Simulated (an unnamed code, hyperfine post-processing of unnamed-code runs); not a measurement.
# A contact shift by hand: 119Sn in MnSnO3

A spin-polarised calculation (DFT, PBEsol+U, plane-wave PAW, default files (PAW set soft_2), collinear spin, scalar-relativistic; the unnamed code) with all Mn moments parallel (S = 2.5 each) puts a spin density ρ↑ − ρ↓ of 3.77 e/Å³, counted along the moments, at one Sn nucleus (10 Mn through links of 87° (3), 118° (3) and 128 to 136° (6)). Take g = 2, spin-only moments and Θ = 0 K (a pure Curie law); γ/2π of 119Sn is -15.9660 MHz/T.

**Task.** Find the contact field, the hyperfine constant and the contact shift at 330 K and 380 K, supposing that the crystal is a paramagnet with these local moments at both.

1. A spin density ρ_s carries a moment density μB ρ_s, and the contact field is B_c = (2μ₀/3) μB ρ_s. For 1 e/Å³ that is 7.769 T, so B_c = 29.29 T.

2. With H = A S·I summed over the ions, A = γB_c/(2πS) = -15.9660 × 29.29 / 2.5 = -187 MHz.

3. In a field B0 the paramagnet reaches only a fraction of saturation, M/M_sat = g μB (S + 1) B0 / [3 k_B (T − Θ)]. At 330 K this is 4.7495e-03 per tesla, or 4.46 % at 9.4 T.

4. The shift is that fraction of B_c over B0, so B0 drops out: δ = 29.29 × 4.7495e-03 × 10⁶ = 139000 ppm at 330 K.

5. At 380 K it scales by (330 − Θ)/(380 − Θ) = 0.868, to 121000 ppm.

6. The sign says that the spin at the nucleus is parallel to the Mn moments, as where half-filled orbitals delocalise onto the site. Over this level and the 1 other of the session's ladder with the same moment and an open gap (any hybrids aside), the field runs from 29.3 to 34.9 T. Spin flips in this cell gave a rough Θ of -77 K, not relied on, which would scale the first shift by 0.81. Orbital and pseudocontact parts are not included.

Run time: 11 s on 4 threads of Arm Neoverse V1, shared host (unnamed code, SCF and fields at the nuclei, PBEsol+U, spin-polarised, MnSnO3, 10 atoms, k-mesh 5×5×5, cutoff 420 eV).

[Hosts, paths, dates, database ids (printed as entryN), source tags and the programs' standing remarks are cut or masked in the printed files.]
